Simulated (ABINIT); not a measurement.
# CsI (Pm-3m): G0W0 with ABINIT, start to end, part 2 of 2

Wanted: ground state, empty states, screening and self-energy for CsI (Pm-3m).

ABINIT 10.8.3; LDA and many-body steps on it, plane waves. Known limits of the many-body steps: not at the basis limit; no spin-orbit coupling; coarse k mesh.

So far. Step 2 (Ground state): The gap is indirect, with the least direct gap 0.09 eV higher. Step 3 (Bands along the symmetry lines): The gap is 3.524 eV, as in the run before at this level.

### Step 4. Empty states on the mesh, 2×2×2 mesh, 77 bands

Level of this step: DFT, LDA, plane waves, norm-conserving pseudopotentials (ABINIT).

The sums over transitions need many empty states on a uniform mesh; this step solves for them.

Contents of run.abi:

```
acell 3*1.0 Angstrom
rprim 
  4.566700000000 0.000000000000 0.000000000000
  0.000000000000 4.566700000000 0.000000000000
  0.000000000000 0.000000000000 4.566700000000
ntypat 2
znucl 55 53
natom 2
typat 1 2
xred 
  0.000000000000 0.000000000000 0.000000000000
  0.500000000000 0.500000000000 0.500000000000
pp_dirpath "pseudos"
pseudos "Cs.upf, I.upf"
ecut 31
ngkpt 2 2 2
nshiftk 1
shiftk 0 0 0
kptopt 1
chksymbreak 0
iscf -2
irdden 1
istwfk *1
nband 77
nbdbuf 6
tolwfr 1e-09
nstep 60
prtvol 0
indata_prefix "in"
outdata_prefix "out"
tmpdata_prefix "tmp"
```

The run is started by

```bash
OMP_NUM_THREADS=1 mpirun -n 4 abinit run.abi > log
```

Numbers of over 12 decimals in the logs are rounded to 6 here.

What it wrote:

```text
.Version 10.8.3 of ABINIT. v10.8.2 released Aug 2026.

 Symmetries : space group Pm -3 m (#221); Bravais cP (primitive cubic)
[... echo of the input left out ...]
== DATASET  1 ==================================================================
-   mpi_nproc: 4, omp_nthreads: 1 (-1 if OMP is not activated)

--- !DatasetInfo
iteration_state: {dtset: 1, }
dimensions: {natom: 2, nkpt: 4, mband: 77, nsppol: 1, nspinor: 1, nspden: 1, mpw: 5400, }
cutoff_energies: {ecut:  31.0, pawecutdg:  -1.0, }
electrons: {nelect:   1.60000000E+01, charge:   0.00000000E+00, occopt:   1.00000000E+00, tsmear:   1.00000000E-02, }

 Real(R)+Recip(G) space primitive vectors, cartesian coordinates (Bohr,Bohr^-1):
 R(1)=  8.6298123  0.0000000  0.0000000  G(1)=  0.1158774  0.0000000  0.0000000
 R(2)=  0.0000000  8.6298123  0.0000000  G(2)=  0.0000000  0.1158774  0.0000000
 R(3)=  0.0000000  0.0000000  8.6298123  G(3)=  0.0000000  0.0000000  0.1158774
 Unit cell volume ucvol=  6.4269371E+02 bohr^3
 Angles (23,13,12)=  9.00000000E+01  9.00000000E+01  9.00000000E+01 degrees

 getcut: wavevector=  0.0000  0.0000  0.0000  ngfft=  45  45  45
         ecut(hartree)=     31.000   => boxcut(ratio)=   2.03425

--- Pseudopotential description ------------------------------------------------
- Cs Generated using ONCVPSP code by D. R. Hamann
- 55.00000   9.00000  201201                  znucl, zion, pspdat
12 -1012 3 -1 2328                            pspcod,pspxc,lmax,lloc,mmax
     nproj     2     2     2     2
  pspatm : epsatm=   21.68725381
         --- l  ekb(1:nproj) -->
             0    6.247599    0.778427
             1    6.343167    0.797067
             2    3.778962    0.917083
[...]
pspatm: atomic psp has been read  and splines computed

- I Generated using ONCVPSP code by D. R. Hamann
- 53.00000   7.00000  180309                  znucl, zion, pspdat
12 -1012 2 -1 1182                            pspcod,pspxc,lmax,lloc,mmax
     nproj     2     2     2     0
  pspatm : epsatm=   17.18700033
         --- l  ekb(1:nproj) -->
[...]
pspatm: atomic psp has been read  and splines computed

--------------------------------------------------------------------------------

================================================================================
 prteigrs : about to open file out_EIG
 Non-SCF case, kpt    1 (  0.00000  0.00000  0.00000), residuals and eigenvalues=
  9.84E-10  9.43E-10  1.94E-10  3.84E-10  5.84E-10  3.34E-10  5.38E-10  8.26E-10
  1.92E-10  3.74E-10  6.52E-10  2.52E-10  4.69E-10  6.50E-10  2.80E-10  7.62E-10
  2.11E-10  3.13E-10  5.48E-10  1.70E-10  5.70E-10  8.43E-10  8.88E-10  2.12E-10
[...]
1.38E-06  1.25E-05  3.68E-05  1.29E-04  8.87E-06
 -7.0512E-01 -3.5072E-01 -2.1357E-01 -2.1357E-01 -2.1357E-01  4.1655E-02
  4.1655E-02  4.1655E-02  1.7439E-01  1.9144E-01  1.9144E-01  3.2851E-01
  3.2851E-01  3.2851E-01  4.1929E-01  4.1929E-01  4.5970E-01  4.5970E-01
[...]
1.2315E+00  1.2572E+00  1.2572E+00  1.3076E+00  1.3076E+00  1.3076E+00
  1.3197E+00  1.3197E+00  1.3197E+00  1.3243E+00  1.3506E+00  1.4376E+00
  1.4376E+00  1.4682E+00  1.4684E+00  1.4685E+00  1.4848E+00
 prteigrs : prtvol=0 or 1, do not print more k-points.

--- !ResultsGS
iteration_state: {dtset: 1, }
comment   : Summary of ground state results
lattice_vectors:
- [  8.6298123,   0.0000000,   0.0000000, ]
- [  0.0000000,   8.6298123,   0.0000000, ]
- [  0.0000000,   0.0000000,   8.6298123, ]
lattice_lengths: [   8.62981,    8.62981,    8.62981, ]
lattice_angles: [ 90.000,  90.000,  90.000, ] # degrees, (23, 13, 12)
lattice_volume:   6.4269371E+02
convergence: {deltae:  0.000E+00, res2:  0.000E+00, residm:  9.937E-10, diffor:  0.000E+00, }
etotal    :  -3.65679244E+01
entropy   :   0.00000000E+00
fermie    :   4.48929703E-02
cartesian_stress_tensor: null
pressure_GPa: null
xred      :
- [  0.0000E+00,   0.0000E+00,   0.0000E+00, Cs]
- [  5.0000E-01,   5.0000E-01,   5.0000E-01,  I]
cartesian_forces: null
force_length_stats: {min: null, max: null, mean: null, }

 Integrated electronic density in atomic spheres:
 ------------------------------------------------
 Atom  Sphere_radius  Integrated_density
[...]
================================================================================

 ----iterations are completed or convergence reached----

 Mean square residual over all n,k,spin=   51.755E-11; max=  99.374E-11
 reduced coordinates (array xred) for    2 atoms
       0.000000000000      0.000000000000      0.000000000000
       0.500000000000      0.500000000000      0.500000000000

 cartesian coordinates (angstrom) at end:
    1      0.000000     0.000000     0.000000
    2      2.283350     2.283350     2.283350
 length scales=  1.889726125908  1.889726125908  1.889726125908 bohr
              =  1.000000000000  1.000000000000  1.000000000000 angstroms
 prteigrs : about to open file out_EIG
 Eigenvalues (hartree) for nkpt=   4  k points:
 kpt#   1, nband= 77, wtk=  0.12500, kpt=  0.0000  0.0000  0.0000 (reduced coord)
[...]
1.21049    1.21049    1.23149    1.23149    1.23149    1.25719    1.25719    1.30761
   1.30761    1.30761    1.31971    1.31971    1.31971    1.32429    1.35061    1.43760
   1.43760    1.46820    1.46836    1.46849    1.48482
 prteigrs : prtvol=0 or 1, do not print more k-points.

== END DATASET(S) ==============================================================
================================================================================

 -outvars: echo values of variables after computation  --------
            nband          77
             nkpt           4
          spgroup         221
 [... the other variables as echoed above ...]

 Calculation completed.
```

Elapsed: 17 s, on 4 MPI ranks of Intel Xeon Platinum 8375C at 2.90GHz (Ice Lake), shared host; peak memory 0.33 GiB.

This step gave:

* gap: 3.524 eV
* k of the valence top: 0.5, 0.5, 0
* k of the conduction bottom: 0, 0, 0
* least direct gap: 3.612 eV
* k points computed: 4
* lowest point of the top converged band, above the valence top: 35.53 eV

On this mesh the gap is 3.524 eV.

### Step 5. Screening, 2×2×2 mesh, 71 bands, screening to 106.1 eV

The RPA dielectric matrix is built and inverted for each q.

This step: RPA screening on LDA, plane waves, norm-conserving pseudopotentials.

run.abi, as its differences from that of step 4:

```diff
@@ -20,10 +20,11 @@
 chksymbreak 0
-iscf -2
-irdden 1
 istwfk *1
-nband 77
-nbdbuf 6
-tolwfr 1e-09
-nstep 60
-prtvol 0
+occopt 1
+irdwfk 1
+optdriver 3
+nband 71
+ecuteps 3.9
+inclvkb 2
+awtr 1
+symchi 1
 indata_prefix "in"
```

What it wrote:

```text
.Version 10.8.3 of ABINIT. v10.8.2 released Aug 2026.

 Symmetries : space group Pm -3 m (#221); Bravais cP (primitive cubic)
[... echo of the input left out ...]
== DATASET  1 ==================================================================
-   mpi_nproc: 4, omp_nthreads: 1 (-1 if OMP is not activated)

--- !DatasetInfo
iteration_state: {dtset: 1, }
dimensions: {natom: 2, nkpt: 4, mband: 71, nsppol: 1, nspinor: 1, nspden: 1, mpw: 5400, }
cutoff_energies: {ecut:  31.0, pawecutdg:  -1.0, }
electrons: {nelect:   1.60000000E+01, charge:   0.00000000E+00, occopt:   1.00000000E+00, tsmear:   1.00000000E-02, }

 SCREENING: Calculation of the susceptibility and dielectric matrices

 Based on a program developped by R.W. Godby, V. Olevano, G. Onida, and L. Reining.
 Incorporated in ABINIT by V. Olevano, G.-M. Rignanese, and M. Torrent.
.Using double precision arithmetic ; gwpc =  8

[... cell and pseudopotentials left out ...]
--------------------------------------------------------------------------------

 ==== K-mesh for the wavefunctions ====
 Number of points in the irreducible wedge :     4
[... list of points left out ...]
 Together with 48 symmetry operations and time-reversal symmetry
 yields     8 points in the full Brillouin Zone.

 ==== Q-mesh for the screening function ====
 Number of points in the irreducible wedge :     4
[... list of points left out ...]
 Together with 48 symmetry operations and time-reversal symmetry
 yields     8 points in the full Brillouin Zone.

 setmesh: FFT mesh size selected  =    30x   30x   30
          total number of points  =        27000

 vcoul_init : cutoff-mode = AUXILIARY_FUNCTION
 q-points for optical limit:   1
     1)      0.000010    0.000020    0.000030

- screening: taking advantage of time-reversal symmetry
- Maximum band index for partially occupied states nbvw = 8
- Remaining bands to be divided among processors   nbcw = 63
- Number of bands treated by each node ~15

 Number of electrons calculated from density =   16.0000; Expected =   16.0000
 average of density, n =  0.024895
 r_s =    2.1245
 omega_plasma =   15.2200 [eV]

 calculating chi0 at frequencies [eV] :
  1    0.000000E+00    0.000000E+00
  2    0.000000E+00    1.521996E+01

--------------------------------------------------------------------------------
  q-point number  1        q = ( 0.000000, 0.000000, 0.000000) [r.l.u.]
--------------------------------------------------------------------------------
[... chi0 elements left out ...]
 For q-point:  0.000010 0.000020 0.000030
  dielectric constant =   4.3845
  dielectric constant without local fields =   5.2101

  Average fulfillment of the sum rule on Im[epsilon] for q-point    1 :     77.37  [%]
[... wings left out ...]
  q-point number  2        q = ( 0.500000, 0.000000, 0.000000) [r.l.u.]
--------------------------------------------------------------------------------
[... chi0 elements left out ...]
  Average fulfillment of the sum rule on Im[epsilon] for q-point    2 :     89.28  [%]

 [... 2 further q-points ...]
```

Wall time 6.2 s (4 MPI ranks); peak memory 0.64 GiB; 24 s of CPU time.

Numbers from this step:

```
ε∞ with local fields, on this mesh, along the program's q direction : 4.385
the same without local fields                                       : 5.210
plasma frequency                                                    : 15.22 eV
plane waves in the screening matrix                                 : 251
```

Local fields lower ε∞ by 16 %. On a Γ-centred mesh this coarse the value itself is usually too large, while a short band sum pulls it down.

### Step 6. Self-energy, 2×2×2 mesh, 71 bands, screening to 106.1 eV

The self-energy is evaluated for the states that the input lists, and the levels follow from it, in one-shot runs by the linearised quasiparticle equation.

This step: G0W0 on LDA, plane waves, norm-conserving pseudopotentials.

run.abi, as its differences from that of step 5:

```diff
@@ -23,8 +23,17 @@
 irdwfk 1
-optdriver 3
+optdriver 4
 nband 71
+gwcalctyp 0
+ecutsigx 31
+symsigma 1
+nkptgw 2
+kptgw 
+  0.5000000000 0.5000000000 0.0000000000
+  0.0000000000 0.0000000000 0.0000000000
+bdgw 
+  6 10
+  6 11
 ecuteps 3.9
-inclvkb 2
-awtr 1
-symchi 1
+irdscr 1
+ppmodel 1
 indata_prefix "in"
```

What it wrote:

```text
.Version 10.8.3 of ABINIT. v10.8.2 released Aug 2026.

 Symmetries : space group Pm -3 m (#221); Bravais cP (primitive cubic)
[... echo of the input left out ...]
== DATASET  1 ==================================================================
-   mpi_nproc: 4, omp_nthreads: 1 (-1 if OMP is not activated)

--- !DatasetInfo
iteration_state: {dtset: 1, }
dimensions: {natom: 2, nkpt: 4, mband: 71, nsppol: 1, nspinor: 1, nspden: 1, mpw: 5400, }
cutoff_energies: {ecut:  31.0, pawecutdg:  -1.0, }
electrons: {nelect:   1.60000000E+01, charge:   0.00000000E+00, occopt:   1.00000000E+00, tsmear:   1.00000000E-02, }

 SIGMA: Calculation of the GW corrections

 Based on a program developped by R.W. Godby, V. Olevano, G. Onida, and L. Reining.
 Incorporated in ABINIT by V. Olevano, G.-M. Rignanese, and M. Torrent.
.Using double precision arithmetic ; gwpc =  8

[... cell and pseudopotentials left out ...]
--------------------------------------------------------------------------------

 ==== K-mesh for the wavefunctions ====
 Number of points in the irreducible wedge :     4
[... list of points left out ...]
 Together with 48 symmetry operations and time-reversal symmetry
 yields     8 points in the full Brillouin Zone.

 ==== Q-mesh for screening function ====
 Number of points in the irreducible wedge :     4
[... list of points left out ...]
 Together with 48 symmetry operations and time-reversal symmetry
 yields     8 points in the full Brillouin Zone.

 vcoul_init : cutoff-mode = AUXILIARY_FUNCTION
 q-points for optical limit:   1
     1)      0.000010    0.000020    0.000030
 setmesh: FFT mesh size selected  =    45x   45x   45
          total number of points  =        91125

 Number of electrons calculated from density =   16.0000; Expected =   16.0000
 average of density, n =  0.024895
 r_s =    2.1245
 omega_plasma =   15.2200 [eV]

 === KS Band Gaps ===
  >>>> For spin  1
   Minimum direct gap =   3.6119 [eV], located at k-point      :   0.0000  0.0000  0.0000
   Fundamental gap    =   3.5238 [eV], Top of valence bands at :   0.5000  0.5000  0.0000
                                       Bottom of conduction at :   0.0000  0.0000  0.0000
 SIGMA fundamental parameters:
 PLASMON POLE MODEL  1
 number of plane-waves for SigmaX                 5257
 number of plane-waves for SigmaC and W            251
 number of plane-waves for wavefunctions          5257
 number of bands                                    71
 number of independent spin polarizations            1
 number of spinorial components                      1
 number of k-points in IBZ                           4
 number of q-points in IBZ                           4
 number of symmetry operations                      48
 number of k-points in BZ                            8
 number of q-points in BZ                            8
 number of frequencies for dSigma/dE                 9
 frequency step for dSigma/dE [eV]                0.25
 number of omega for Sigma on real axis              0
 max omega for Sigma on real axis  [eV]           0.00
 zcut for avoiding poles [eV]                     0.10

 EPSILON^-1 parameters (SCR file):
 dimension of the eps^-1 matrix on file            251
 dimension of the eps^-1 matrix used               251
 number of plane-waves for wavefunctions          5257
 number of bands                                    71
 number of q-points in IBZ                           4
 number of frequencies                               2
 number of real frequencies                          1
 number of imag frequencies                          1

 matrix elements of self-energy operator (all in [eV])

 Perturbative Calculation

--- !SelfEnergy_ee
iteration_state: {dtset: 1, }
kpoint     : [   0.500,    0.500,    0.000, ]
spin       : 1
KS_gap     :    4.002
QP_gap     :    5.735
Delta_QP_KS:    1.733
data: !SigmaeeData |
     Band     E0 <VxcDFT>   SigX SigC(E0)      Z dSigC/dE  Sig(E)    E-E0       E
        6   0.350 -10.663 -13.698   1.980   0.799  -0.252 -11.505  -0.842  -0.492
        7   0.350 -10.663 -13.698   1.980   0.799  -0.252 -11.505  -0.842  -0.492
        8   1.222 -11.107 -14.121   2.043   0.799  -0.251 -11.883  -0.776   0.446
        9   5.224  -7.252  -2.994  -3.107   0.831  -0.203  -6.295   0.957   6.181
       10   5.954  -7.778  -3.378  -3.101   0.832  -0.202  -6.698   1.080   7.035

--- !SelfEnergy_ee
iteration_state: {dtset: 1, }
kpoint     : [   0.000,    0.000,    0.000, ]
spin       : 1
KS_gap     :    3.612
QP_gap     :    5.415
Delta_QP_KS:    1.803
data: !SigmaeeData |
     Band     E0 <VxcDFT>   SigX SigC(E0)      Z dSigC/dE  Sig(E)    E-E0       E
        6   1.133 -11.097 -14.092   2.019   0.799  -0.251 -11.877  -0.780   0.354
        7   1.133 -11.097 -14.092   2.019   0.799  -0.251 -11.877  -0.780   0.354
        8   1.133 -11.097 -14.092   2.019   0.799  -0.251 -11.877  -0.780   0.354
        9   4.745  -7.332  -2.931  -3.176   0.835  -0.197  -6.309   1.024   5.769
       10   5.209  -7.250  -3.012  -3.083   0.830  -0.204  -6.291   0.959   6.168
       11   5.209  -7.250  -3.012  -3.083   0.830  -0.204  -6.291   0.959   6.168

== END DATASET(S) ==============================================================
================================================================================

 -outvars: echo values of variables after computation  --------
           etotal      0.0000000000E+00
            nband          71
             nkpt           4
          spgroup         221
 [... the other variables as echoed above ...]

 Calculation completed.
```

It took 6.6 s on 4 MPI ranks; peak memory 0.64 GiB.

This step gave:

```yaml
g0w0_gap_on_the_points_computed: 5.323 eV
starting_gap_on_the_mesh: 3.524 eV
k_of_the_valence_top: 0.5, 0.5, 0
k_of_the_conduction_bottom: 0, 0, 0
z_at_the_valence_top: 0.799
z_at_the_conduction_bottom: 0.835
least_direct_g0w0_gap_on_the_computed_points: 5.415 eV
```

The gap on the mesh goes from 3.52 eV to 5.32 eV, a correction of +1.80 eV.

Limits: finite bands, cutoff and mesh; no spin-orbit coupling; coarse k mesh. v1 is the top filled band, c1 the lowest empty one. The levels before and after the correction (eV, zero at the valence-band top of each column):

```tsv
	conduction bottom	valence top
Kohn-Sham	3.52	0.00
G0W0	5.32	0.00
```

```tsv
	level	energy (eV)
Kohn-Sham	(0.5 0.5 0) v3-v2	-0.872
Kohn-Sham	(0.5 0.5 0) v1	0.000
Kohn-Sham	(0.5 0.5 0) c1	4.002
Kohn-Sham	(0.5 0.5 0) c2	4.733
Kohn-Sham	Γ v3-v1	-0.088
Kohn-Sham	Γ c1	3.524
Kohn-Sham	Γ c2-c3	3.988
G0W0	(0.5 0.5 0) v3-v2	-0.938
G0W0	(0.5 0.5 0) v1	0.000
G0W0	(0.5 0.5 0) c1	5.735
G0W0	(0.5 0.5 0) c2	6.589
G0W0	Γ v3-v1	-0.092
G0W0	Γ c1	5.323
G0W0	Γ c2-c3	5.722
```

### Step 7. Where the time went

Times are wall times on 4 MPI ranks of Intel Xeon Platinum 8375C at 2.90GHz (Ice Lake), shared host, good to a factor of about two.

```tsv
step	time	share	memory (GiB)
ground state	8.9 s	14 %	0.34
bands along the symmetry lines	24 s	38 %	0.35
empty states on the mesh	17 s	27 %	0.33
screening	6.2 s	10 %	0.64
self-energy	6.6 s	10 %	0.64
```

### Step 8. Outcome

```
LDA gap              : 3.52 eV, indirect
G0W0 gap on the mesh : 5.32 eV
GW settings          : 2×2×2 mesh, 71 bands, screening to 106.1 eV, Godby-Needs plasmon pole
known limits         : not at the basis limit; no spin-orbit coupling; coarse k mesh
```

In words: G0W0 moves the gap on the mesh from 3.52 eV to 5.32 eV (+1.80 eV), with Z of 0.80 and 0.83 at the edges. Local fields lower the RPA ε∞ on this mesh from 5.21 to 4.38; a Γ-centred mesh this coarse tends to raise both, most where the direct gap is narrow, while a short band sum lowers them. Only 2 of the mesh's irreducible points were corrected, so a valley elsewhere could overtake. Bands and cutoff are finite, so the gap is not at the basis limit. The miss can reach some tenths of an eV and take either sign; the mesh is an error of its own. In the G0W0 run levels were corrected at 2 k points alone, so a gap called «on the mesh» is the least over those, and an edge elsewhere would be missed. The 2×2×2 mesh is coarse for this cell, which bears on the long-range parts of exchange and screening. The many-body steps are scalar-relativistic: spin-orbit coupling is not in them.

[Paths, hosts, dates, memory and timing lines, banners, echoed tables and standing remarks are left out of the program output.]

[Logs are printed without paths, hosts, clocks, repeated set-up lines and the standing remarks that a program may print on its own settings, such as how far it seeks lower states.]

[Runs of the session that timed out or met a known fault of the program may be left out.]

[Hosts, paths, dates, database ids (printed as entryN), source tags and the programs' standing remarks are cut or masked in the printed files.]

[G0W0 gaps are taken among the corrected bands and points alone; a level outside them can change the order at an edge.]

[Where the unnamed code stands beside ABINIT at settings called matched, ABINIT's density can come from a denser mesh and the files from another edition; pairs whose starting gaps differed by over 0.03 eV were left out, so agreement reads better than it is.]
